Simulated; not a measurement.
# Mg_B in BP (F-43m), charge 0, part 3 of 3

One charge state (0) of a substitutional impurity in BP (F-43m), run in a cell of 64 host atoms with 1 B taken out and 1 Mg put in.

Plane-wave PAW DFT, r2SCAN; relaxation and single points of a defect supercell.

So far: Starting point; Geometry, r2SCAN; Single point.

### 4. A twin run

Level of this step: plane-wave PAW DFT, r2SCAN; relaxation of a defect supercell at fixed charge, one choice changed.

The first relaxation is repeated from another random start, with a change in its input.

File q0_M1.try0/input.yaml:

```yaml
crystal:
  lattice:
    - [9.07308355, 0.0, 0.0]
    - [0.0, 0.0, -9.07308355]
    - [0.0, 9.07308355, 0.0]
  atoms:
    - { symbol: B, position: [0.0, 0.0, 0.0] }
    - { symbol: B, position: [0.0, 0.25, 0.25] }
[... 5 atom lines left out ...]
    - { symbol: P, position: [0.375, 0.375, 0.375] }
[... 10 atom lines left out ...]
    - { symbol: B, position: [0.25, 0.5, 0.25] }
[... 7 atom lines left out ...]
    - { symbol: B, position: [0.25, 0.5, 0.75] }
    - { symbol: B, position: [0.25, 0.75, 0.5] }
[... 2 atom lines left out ...]
    - { symbol: P, position: [0.375, 0.625, 0.625] }
[... 2 atom lines left out ...]
    - { symbol: B, position: [0.5, 0.25, 0.25] }
[... 7 atom lines left out ...]
    - { symbol: B, position: [0.5, 0.25, 0.75] }
[... 3 atom lines left out ...]
    - { symbol: P, position: [0.625, 0.375, 0.625] }
[... 6 atom lines left out ...]
    - { symbol: P, position: [0.625, 0.625, 0.375] }
[... 3 atom lines left out ...]
    - { symbol: Mg, position: [0.5, 0.5, 0.5] }
    - { symbol: B, position: [0.5, 0.75, 0.75] }
    - { symbol: B, position: [0.75, 0.5, 0.75] }
[... 4 atom lines left out ...]
    - { symbol: P, position: [0.875, 0.875, 0.875] }
  host:
    repeats: [2, 2, 2]
    atoms:
      - { symbol: B, position: [0.0, 0.0, 0.0] }
      - { symbol: B, position: [0.0, 0.5, 0.5] }
      # ... 6 more atoms of the perfect host
basis:
  ecutwfc: 500
  xc_grid: 2
hamiltonian:
  xc: r2scan
kpoints:
  mp_grid: { grid: [1, 1, 1] }
magnetization:
  spin_polarized: true
  initial_magnetization: 1
  spin_locking: { lock_magnetization: hard }
scf:
  occupations: { method: fermi_dirac, width: 0.01 }
  max_iter: 100
output:
  forces: true
  charged_corrections:
    epsilon: 9.31
    static_epsilon: 9.42
    defect_position: [0.5, 0.5, 0.5]
relax:
  f_tol: 0.01
  max_steps: 40
  random_displacement: { amplitude: 0.05, seed: 5781 }
  constraints:
    - { sites: [0, 1, 2, 3, 4, 5, 6, 8, 9, 10, 11, 12, 13, 14, 15, 16, 17, 18, 19, 20, 21, 22, 23, 24, 25, 26, 27, 28, 29, 31, 32, 33, 34, 35, 36, 37, 38, 39, 40, 41, 42, 43, 44, 46, 47, 48, 49, 50, 51, 53, 54, 55, 57, 58, 59, 60, 61, 62, 63], fix: xyz }
```

Launch:

```console
$ dft run input.yaml --threads 4 --pin off --max-ram 9420MiB --backend cpu --events-out ev --progress --plain --runs-dir out
```

Numbers of over 12 decimals in the logs are rounded to 6 here.

Log:

```text
[...]
Crystal: 64 atoms, lattice volume = 746.904 Å³
Basis set: ecut = 500 eV, 18949 PW (Γ), exchange–correlation on 144×144×144 points (8 copies of the dense FFT grid, shifted against one another)
Bands: 196, of which v1, the nominal top of the filled ones, is band 132 counted from 1 (131 counted from 0)
Symmetry: 1 space group operations
k-points: 1
[...]
Starting moments: Σ|m| = 1 μB on 64 of 64 sites
[...]
SCF iter   1: F=—  HF=-31102.568948 eV  |F-HF|=—  |Δ(HF+E_count)|=         —  Δρ=4.43e-2 (↑4.43e-2 ↓4.34e-2)  dr2=6.62e1  dr2_τ=1.65e0  dr2_m=2.57e-3  M=1.000 μB ∫|m|=1.001 μB  β_m=1.20  ethr=3.10e-3  ⟨swp⟩=8.0  Hψ=1986  notcnv=0  defer=49
[...]
SCF iter  22: F=-31088.390976 eV  HF=-31088.390976 eV  |F-HF|=1.49e-8  |Δ(HF+E_count)|=   8.25e-8  Δρ=1.38e-6 (↑1.08e-6 ↓1.38e-6)  dr2=3.88e-8  dr2_τ=2.47e-10  dr2_m=3.08e-9  M=1.000 μB ∫|m|=1.129 μB  ethr=7.09e-11  ⟨swp⟩=3.5  Hψ=930  notcnv=0
SCF 1 converged in 22 iterations: F = -31088.390976 eV  dr2 = 3.88e-8
[...]
relax step   1: F+E_penalty+E_count = -31088.39097634 eV  Δ(F+E_penalty+E_count) = +0.000e0 eV  max|allowed force component| = 6.821e0 eV/Å  Δτ_max = 0.0000 Å  (22 SCF iters, dr2 threshold 2.50e-6 eV, accepted)
[...]
relax step   2: F+E_penalty+E_count = -31091.99029217 eV  Δ(F+E_penalty+E_count) = -3.599e0 eV  max|allowed force component| = 1.961e0 eV/Å  Δτ_max = 0.1952 Å  (18 SCF iters, dr2 threshold 1.00e-4 eV, accepted)
[...]
[... 5 atoms left out ...]
  atom   8  P      0.00484501     0.00036366     0.00141070
  [... 18 atoms left out ...]
  atom  27  B     -0.66315274     0.75452703     0.08403299
  atom  28  B     -0.65919238    -0.07985677    -0.74915448
  [... 2 atoms left out ...]
  atom  31  P      0.00605062    -0.00613515    -0.00594360
  [... 10 atoms left out ...]
  atom  42  B      0.14749066     0.79131488     0.78611408
  [... 3 atoms left out ...]
  atom  46  P      0.00007985    -0.00885777    -0.00068485
  [... 6 atoms left out ...]
  atom  53  P     -0.00308530     0.00548560    -0.00029742
  [... 3 atoms left out ...]
  atom  57  Mg     0.00818230     0.00355627    -0.00112923
  atom  58  B      0.31287697     0.62157340    -0.62025351
  atom  59  B      0.84615660     0.74278629     0.05293271
  [... 5 atoms left out ...]
  max |Σ_I F_I| component: 1.82e-4 eV/Å
--- Band table (eV) ---
[...]
--- Relaxed structure (11 steps of the walk, 11 accepted, 0 SCFs on fresh bases) ---
  F+E_penalty+E_count = -31092.41240544 eV   max|allowed force component| = 8.845e-3 eV/Å
  atoms:
    - { symbol: B, position: [0.0, 0.0, 0.0] }
    - { symbol: B, position: [0.0, 0.25, 0.25] }
[...]
- { symbol: P, position: [0.354231, 0.354952, 0.354945] }
[...]
- { symbol: B, position: [0.25, 0.5, 0.75] }
    - { symbol: B, position: [0.25, 0.75, 0.5] }
[...]
- { symbol: P, position: [0.354372, 0.644849, 0.644902] }
[...]
- { symbol: B, position: [0.5, 0.25, 0.75] }
    [... 3 atoms left out ...]
    - { symbol: P, position: [0.640876, 0.358486, 0.641521] }
    [... 6 atoms left out ...]
    - { symbol: P, position: [0.640919, 0.641505, 0.358435] }
    [... 3 atoms left out ...]
    - { symbol: Mg, position: [0.495963, 0.499932, 0.499870] }
    - { symbol: B, position: [0.5, 0.75, 0.75] }
    - { symbol: B, position: [0.75, 0.5, 0.75] }
    [... 5 atoms left out ...]
[key lines of the parts left out:]
SCF converged after 2 iterations
Magnetization: 1.0000 μB (132.0000 up, 131.0000 down)
Free energy (F): -31092.412405 eV
Fermi energy:    9.840986 (↑ 10.327835, ↓ 9.840794) eV
```

Elapsed: 8.7 min, on 4 threads of Arm Neoverse N1, shared host; peak memory 1.6 GiB; 34 min of CPU time.

The run converged with other settings, drawn as a test and not checked for convergence; the results below rest on the first set.

What was changed: neighbours alone relax (within 2.8 A).

Its energy stands 0.564 eV above that of the sound run.

From the caveats of place-levels on the r2SCAN run of this state at a 2×2×2 shifted mesh, each cut to its opening words:

- charge 0 (1 μB): its sublattices stand up to 0.0025 Å off the host's, which by the two runs' forces adds about +0.01 eV to its energy against the host's, and moves the band [...]
- charge 0 (1 μB): flagged: stability check not made

### 5. Summary of results

```json
{
 "charge": "0",
 "total moment": "1.00 μB, locked in the input",
 "energy gained in the first finished relaxation of this state as set up": "6.81 eV, from the randomly displaced start",
 "largest displacement from the ideal sites": "0.35 Å",
 "neighbours of Mg57": "P 2.27, P 2.27, P 2.27, P 2.31, B 3.25, B 3.25, B 3.25, B 3.27, B 3.27, B 3.27, B 3.28, B 3.28, B 3.28, B 3.28 Å",
 "move of Mg57 off its site": "0.01 Å",
 "states at the filling edge": "filled in part"
}
```

What this shows: At charge 0 the cell relaxes by 6.81 eV from its start (a figure that depends in part on that start) in its first finished relaxation; after the last one (r2SCAN) atoms stand up to 0.35 Å from the ideal sites. place-levels (r2SCAN) holds charge 0 at 1 μB. The energy fell by 6.813 eV from the randomly displaced start; against the sites as typed, P53 ends farthest off, by 0.35 Å, once the mean shift is taken out. Under r2SCAN at a 2×2×2 shifted mesh, some levels at the filling edge are filled in part, under a smearing of 0.01 eV. Under r2SCAN the spin or a carrier reads as spread out; as far as it is, those hyperfine couplings shrink as the cell grows and aren't those of a centre alone. Limits: r2SCAN makes the gap too small and tends to spread out bound carriers; force components of up to 0.23 eV/Å remain in a run at the final settings.

[Logs are printed without paths, hosts, clocks, repeated set-up lines and the standing remarks that a program may print on its own settings, such as how far it seeks lower states.]

[Hosts, paths, dates, database ids (printed as entryN), source tags and the programs' standing remarks are cut or masked in the printed files.]

[A defect's name tells the site on which it was built; relaxed atoms can leave that site.]

[For some hosts the program warned that the k-mesh of the response run may be too coarse for force constants and the static dielectric constant; such warnings are not shown here.]
